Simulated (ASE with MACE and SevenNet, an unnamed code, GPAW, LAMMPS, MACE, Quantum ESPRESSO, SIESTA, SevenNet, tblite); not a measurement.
**Machine-learned potentials runs on liquid 67SiO2-18Na2O-15SrO (mol %) at 2550 K (111 atoms)**

How do the settings of machine-learned potentials change the result for liquid 67SiO2-18Na2O-15SrO (mol %) at 2550 K (111 atoms)? A plane-wave run serves as the yardstick.

Program: ASE with MACE and SevenNet. Level of theory: the method is named at each step. Results are calculated unless marked as measured.

## (1) Set-up

The cell holds 111 atoms: 26 Si, 14 Na, 6 Sr and 65 O. Cell: a = 12.686 Å, b = 12.686 Å, c = 12.686 Å, α = 90.0°, β = 90.0°, γ = 90.0°. 111 atoms (26 Si, 14 Na, 6 Sr, 65 O) placed at random at 2.73 g/cm³, melted at 4000 K for 10 ps at fixed volume with the Morse and Coulomb pair potential with partial charges (Pedone, Malavasi, Menziani, Cormack and Segre, J. Phys. Chem. B 110, 11780 (2006)). Snapshot at the end of a hold of 10 ps at 2550 K and zero pressure.

The yardstick, on the same geometry:

```
method                 : Kohn-Sham DFT, PBE, SSSP efficiency 1.3.0 pseudopotentials, plane waves (Quantum ESPRESSO 7.5); sssp-pbe-1.3.0-efficiency, cutoffs 60/480 Ry, Γ point
r.m.s. force component : 2.701 eV/Å
longest force          : 15.63 eV/Å
pressure               : 1.902 GPa
time                   : 34 min on 1 thread of Arm Neoverse V2, shared host
CPU time               : 34 min
```

## (2) MACE MP-0b2 small potential

Method: machine-learned interatomic potential MACE MP-0b2 small, trained on PBE(+U) plane-wave data.

The input, run.py:

```python
import numpy as np
from ase.io import read
import mlip  # loads the published weights by name

atoms = read("structure.xyz")
atoms.calc = mlip.calc("mace-mp-0b2-small")
energy = atoms.get_potential_energy()
forces = atoms.get_forces()
print(f"energy {energy:.6f} eV")
print("forces (eV/A)")
for i, (a, f) in enumerate(zip(atoms, forces)):
    print(f"{i:4d} {a.symbol:2s} {f[0]:10.5f} {f[1]:10.5f} {f[2]:10.5f}")
stress = -atoms.get_stress(voigt=False) * 160.21766
print("stress (GPa, compression positive)")
for row in stress:
    print(" ".join(f"{x:10.4f}" for x in row))
```

The input, structure.xyz:

```xyz
111
Lattice="12.68591 0.00000 0.00000 0.00000 12.68591 0.00000 0.00000 0.00000 12.68591" Properties=species:S:1:pos:R:3 pbc="T T T"
Si 6.56724 8.94344 8.60346
Si 4.96831 10.95872 7.61548
Si 5.85670 6.81982 6.01020
Si 10.28840 2.87919 6.62674
Si 6.57739 10.92460 4.56173
Si 4.35571 12.02865 1.03352
Si 1.78161 5.72832 9.31590
Si 4.22669 8.90602 0.81076
Si 0.06698 10.59616 9.08590
Si 9.19043 4.89422 2.37150
Si 11.90433 7.63578 8.94712
Si 2.42314 9.29408 7.66229
Si 8.87240 0.78348 8.20182
Si 10.16370 5.34356 7.97779
Si 6.49468 3.39602 1.78300
Si 6.02758 8.30204 3.33018
Si 1.56519 12.55461 2.79978
Si 8.89714 8.04325 2.30896
Si 1.17649 10.06018 4.78462
Si 3.42418 1.29954 7.78293
Si 2.47172 6.28574 6.68966
Si 1.19666 8.22263 2.23132
Si 4.31841 7.23833 10.60441
Si 2.99958 1.88741 4.73248
Si 5.74253 1.06968 3.21829
Si 8.30521 4.76166 5.26262
Na 10.20620 10.46194 2.95937
Na 9.26642 8.63707 11.46565
Na 6.44419 3.50829 7.44993
Na 11.37634 2.35907 2.94503
Na 9.77982 10.33153 8.03690
Na 12.01356 1.29764 9.26642
Na 9.21669 2.16992 0.03717
Na 0.82344 3.84878 7.40730
Na 0.96324 10.88654 0.15337
Na 8.26309 4.77079 10.71084
Na 3.54698 6.27750 0.20906
Na 10.25427 11.91144 11.37901
Na 11.92970 7.89850 12.03880
Na 2.74663 11.48252 10.42782
Sr 10.90620 11.78153 5.69229
Sr 12.11923 5.11648 4.24775
Sr 2.76210 5.09187 3.52859
Sr 3.66750 3.57210 11.65962
Sr 10.08822 8.15907 5.85138
Sr 6.30211 0.72132 10.57891
O 5.47778 7.35504 4.56896
O 2.74751 12.18126 1.91824
O 1.47613 6.69689 2.18515
O 0.16035 0.50185 2.17018
O 1.71552 10.08644 8.75632
O 2.24033 5.28774 7.96498
O 4.22339 6.36769 6.19364
O 7.87376 1.83172 7.89634
O 6.12374 12.55042 4.27020
O 5.87624 10.49226 8.77966
[... 51 atom lines left out ...]
O 12.37092 9.78794 5.67289
O 6.01528 10.69460 6.33255
O 0.97174 11.41567 3.89990
O 6.81246 2.04294 2.82693
```

Launch:

```console
$ OMP_NUM_THREADS=1 python run.py > output.txt
```

Output:

```text
energy -735.296540 eV
forces (eV/A)
   0 Si   -2.38480   -0.35208    0.88013
   1 Si   -0.50997    1.61134   -4.55223
   2 Si   -1.03669    0.63308    1.75947
   3 Si   -1.98350   10.43654   -5.95998
   4 Si   -0.22215    3.33170    5.07049
   5 Si   -5.28155    2.58758   -2.14409
   6 Si   -0.18914    1.50187    8.33687
   7 Si   -3.75195    1.76410    2.15981
   8 Si    1.43900   -1.38611    1.23501
   9 Si   -5.54195   -0.11942   -1.99857
  10 Si    0.26730    1.83226    7.03024
  11 Si    3.58212    3.66978   -6.15202
  12 Si    4.48018   -0.22639    1.33671
  13 Si    1.23518    1.93091   -3.98935
  14 Si    3.07258   -4.52113   -4.79014
  15 Si   -4.37734   -1.85350    0.11944
  16 Si   -3.99267    2.14710    4.45637
  17 Si   -0.53615   -5.71367    2.67237
  18 Si   -5.45083   -0.18792   -0.65649
  19 Si    9.20635    1.08078   -1.13070
  20 Si    3.52644    2.83551    0.32705
  21 Si    1.96175    2.02301   -1.40225
  22 Si    4.66908   -1.86761    5.51935
  23 Si    0.92764   -0.57286   -0.11511
[...]
103 O    -6.30206   -2.06986   -2.86444
 104 O     0.51936   -1.08372    0.49384
 105 O     5.05806   -2.41422   -0.82712
 106 O     0.56727   -4.13031   -0.53080
 107 O    -1.25562    1.04428   -1.19620
 108 O    -0.73776    1.15010   -1.95958
 109 O    -0.37620   -0.54150   -0.32625
 110 O     3.37038    4.05103   -1.62754
stress (GPa, compression positive)
    0.7847     1.0398     0.1208
    1.0398     3.0640    -1.0782
    0.1208    -1.0782     1.6202
```

Hardware: 1 thread of Arm Neoverse V2, shared host.

Banners, paths, timers and routine set-up lines are dropped from the logs unmarked, and long logs keep their key lines alone; longer cuts are marked.

Numbers from this run, and their distance from the reference:

| Item | Value |
| --- | --- |
| r.m.s. force component | 2.627 eV/Å |
| r.m.s. difference of force components | 178.3 meV/Å |
| longest difference of force vectors | 689.2 meV/Å |
| force difference over r.m.s. force | 6.601 % |
| slope of forces against the reference's | 0.9708 |
| correlation of force components | 0.9981 |
| pressure | 1.823 GPa |
| pressure difference | -0.0787 GPa |

Length of the force difference by element (eV/Å):

```tsv
element	atoms	mean	most
Na	14	0.23	0.44
O	65	0.24	0.69
Si	26	0.37	0.66
Sr	6	0.27	0.40
```

The surroundings of O56, picked at random, nearest first, numbered as they follow in the input and with coordinates relative to it.

```tsv
atom	x	y	z	distance (Å)	Fx	Fy	Fz (eV/Å)
O56	0.00	0.00	0.00	0.00	3.57	-0.90	3.82
Si2	-0.91	0.47	-1.16	1.55	-0.51	1.61	-4.55
Si1	0.69	-1.55	-0.18	1.71	-2.38	-0.35	0.88
O99	-1.84	-0.87	-1.03	2.28	-2.63	-0.44	-0.60
O109	0.14	0.20	-2.45	2.46	-0.74	1.15	-1.96
O85	-0.68	-2.32	1.01	2.62	4.54	2.40	-3.42
O58	2.22	-1.40	0.14	2.62	1.03	-0.44	0.88
O74	-1.61	1.93	-0.93	2.68	0.64	-0.90	-0.46
O92	0.63	-2.59	-1.51	3.06	-1.30	-1.87	-1.96
```

Atoms are counted from 1 here, from 0 in the log.

Forces lie 6.6 % from the reference's.

## (3) SevenNet l3i5 potential

Method: machine-learned interatomic potential SevenNet l3i5, trained on PBE(+U) plane-wave data.

run.py: that of step 2 with these lines changed.

```diff
@@ -5,3 +5,3 @@
 atoms = read("structure.xyz")
-atoms.calc = mlip.calc("mace-mp-0b2-small")
+atoms.calc = mlip.calc("7net-l3i5")
 energy = atoms.get_potential_energy()
```

structure.xyz is that of step 2.

Output:

```text
energy -733.580139 eV
forces (eV/A)
   0 Si   -2.54935   -0.48800    0.79429
   1 Si   -0.88897    1.92721   -4.83084
   2 Si   -1.31773    0.95908    1.85673
   3 Si   -1.70210   10.45325   -6.18187
   4 Si   -0.19945    3.32169    5.25790
   5 Si   -5.37784    2.54098   -2.11854
   6 Si   -0.22163    1.74911    8.29558
   7 Si   -4.04978    1.80020    2.35898
   8 Si    1.59386   -1.24004    1.14844
   9 Si   -5.65470   -0.26761   -2.09290
  10 Si    0.33102    1.64999    7.24906
  11 Si    3.70135    3.96403   -6.09422
  12 Si    4.64864   -0.49425    1.29547
  13 Si    1.62017    2.02294   -3.73671
  14 Si    3.14411   -4.45208   -5.24804
  15 Si   -4.57331   -1.84645    0.09377
  16 Si   -4.02088    2.26319    4.57021
  17 Si   -0.68261   -5.56513    2.85607
  18 Si   -5.45452   -0.03271   -0.55996
  19 Si    9.13499    1.00322   -1.18338
  20 Si    3.53844    2.79044    0.29168
  21 Si    1.77128    2.08675   -1.63463
  22 Si    4.62414   -1.71672    5.34999
  23 Si    0.84202   -0.56413    0.18447
[...]
103 O    -6.30403   -1.77768   -2.81861
 104 O     0.46303   -1.18474    0.63223
 105 O     5.19620   -2.56485   -0.76322
 106 O     0.61459   -4.20647   -0.63464
 107 O    -1.35304    1.04995   -1.36281
 108 O    -0.52396    1.01509   -2.01535
 109 O    -0.52926   -0.68832   -0.30257
 110 O     3.48453    3.97743   -1.59344
stress (GPa, compression positive)
    0.6156     1.0718     0.1151
    1.0718     3.4121    -1.0875
    0.1151    -1.0875     1.4482
```

Numbers from this run, and their distance from the reference:

```
r.m.s. force component                  : 2.661 eV/Å
r.m.s. difference of force components   : 137.5 meV/Å
longest difference of force vectors     : 609.9 meV/Å
force difference over r.m.s. force      : 5.09 %
slope of forces against the reference's : 0.984
correlation of force components         : 0.9988
pressure                                : 1.825 GPa
pressure difference                     : -0.0764 GPa
```

Against the first run (6.6 %), the force difference from the reference is 5.1 %.

## (4) SevenNet 0 potential

Method: machine-learned interatomic potential SevenNet 0, trained on PBE(+U) plane-wave data.

run.py: that of step 3 with these lines changed.

```diff
@@ -5,3 +5,3 @@
 atoms = read("structure.xyz")
-atoms.calc = mlip.calc("7net-l3i5")
+atoms.calc = mlip.calc("7net-0")
 energy = atoms.get_potential_energy()
```

structure.xyz is that of step 3.

Output:

```text
energy -733.988281 eV
forces (eV/A)
   0 Si   -2.50780   -0.69867    1.04989
   1 Si   -0.71955    1.57951   -4.66286
   2 Si   -1.36617    0.81374    1.94926
   3 Si   -1.84377   10.00577   -5.95735
   4 Si    0.08633    3.35462    5.04047
   5 Si   -5.42797    2.64720   -2.46300
   6 Si   -0.31941    1.71026    8.43391
   7 Si   -4.03992    1.64150    2.21473
   8 Si    1.43020   -1.35004    1.25132
   9 Si   -5.65224   -0.29974   -2.12124
  10 Si    0.19623    1.69484    7.09539
  11 Si    3.43094    3.62310   -6.02806
  12 Si    5.20677   -0.29228    1.50469
  13 Si    1.55618    2.07493   -3.75285
  14 Si    3.33154   -4.60928   -5.17110
  15 Si   -4.24375   -1.87911    0.04845
  16 Si   -4.17103    2.31609    4.45295
  17 Si   -0.50727   -5.47116    2.67995
  18 Si   -5.09502   -0.19101   -0.66757
  19 Si    8.89126    0.89911   -1.37242
  20 Si    3.52917    2.91464    0.08633
  21 Si    1.76095    1.86778   -1.62726
  22 Si    4.82537   -1.57791    5.43283
  23 Si    0.74455   -0.27267   -0.05818
[...]
103 O    -6.52009   -2.01340   -2.87117
 104 O     0.41334   -0.97840    0.77173
 105 O     4.91724   -2.50462   -0.79367
 106 O     0.63362   -4.10288   -0.53437
 107 O    -1.57947    1.07766   -1.30256
 108 O    -0.54184    1.05258   -2.08560
 109 O    -0.52940   -0.64082   -0.28342
 110 O     3.31923    3.92866   -1.62587
stress (GPa, compression positive)
    0.5314     0.9808     0.1483
    0.9808     3.0811    -1.0646
    0.1483    -1.0646     1.3084
```

Hardware: 1 thread.

Numbers from this run, and their distance from the reference:

```
r.m.s. force component                  : 2.633 eV/Å
r.m.s. difference of force components   : 195.5 meV/Å
longest difference of force vectors     : 1036 meV/Å
force difference over r.m.s. force      : 7.238 %
slope of forces against the reference's : 0.9727
correlation of force components         : 0.9976
pressure                                : 1.64 GPa
pressure difference                     : -0.2614 GPa
```

Against the first run (6.6 %), the force difference from the reference is 7.2 %.

## (5) All runs compared

Differences are against the plane-wave reference, forces as r.m.s. over components; share is that over the reference's r.m.s. force, slope the least-squares factor from reference forces to these. Total energies of different programs have different zeros and aren't compared.

```tsv
run	Δ force, r.m.s. (meV/Å)	share (%)	slope	Δ pressure (GPa)	cores	CPU time	memory (GiB)
reference	-	-	-	-	1	34 min	6.7
MACE MP-0b2 small potential	178	6.60	0.971	-0.0787	1	-	-
SevenNet l3i5 potential	137	5.09	0.984	-0.0764	1	-	-
SevenNet 0 potential	195	7.24	0.973	-0.261	1	-	-
```

CPU time is summed over cores on a shared host, where runs went side by side, so it is rough. Memory under MPI is the largest rank's times the ranks.

## (6) Results

| Quantity | Value |
| --- | --- |
| nearest in forces | SevenNet l3i5 potential, 5.1 % |

**Reading.** Machine-learned potentials differ by 5.1 % (SevenNet l3i5 potential) to 7.2 % (SevenNet 0 potential); they were trained on other programs' data. The reference's pressure holds the uncorrected Pulay stress of its 60 Ry basis, so small pressure differences, and their order, may be the reference's own error. The frame stands for 2550 K, but pressures are static and levels are smeared at 580 K, under the temperature of the frame, which matters where levels are partly filled. Machine-learned potentials mimic data converged in k, so the reference's own k-point error enters their differences. The network of bonds at the start is that of the classical potential that made the cell, and needn't be the one that DFT or experiment would give. The electronic-structure runs sample only Γ, in a cell whose shortest periodic width is 13 Å.

[Also dropped from logs without a mark: logging warnings of Python, and SIESTA's first energy breakdown and zero terms.]

[Logs are printed without paths, hosts, clocks, repeated set-up lines and the standing remarks that a program may print on its own settings, such as how far it seeks lower states.]

[Hosts, paths, dates, database ids (printed as entryN), source tags and the programs' standing remarks are cut or masked in the printed files.]
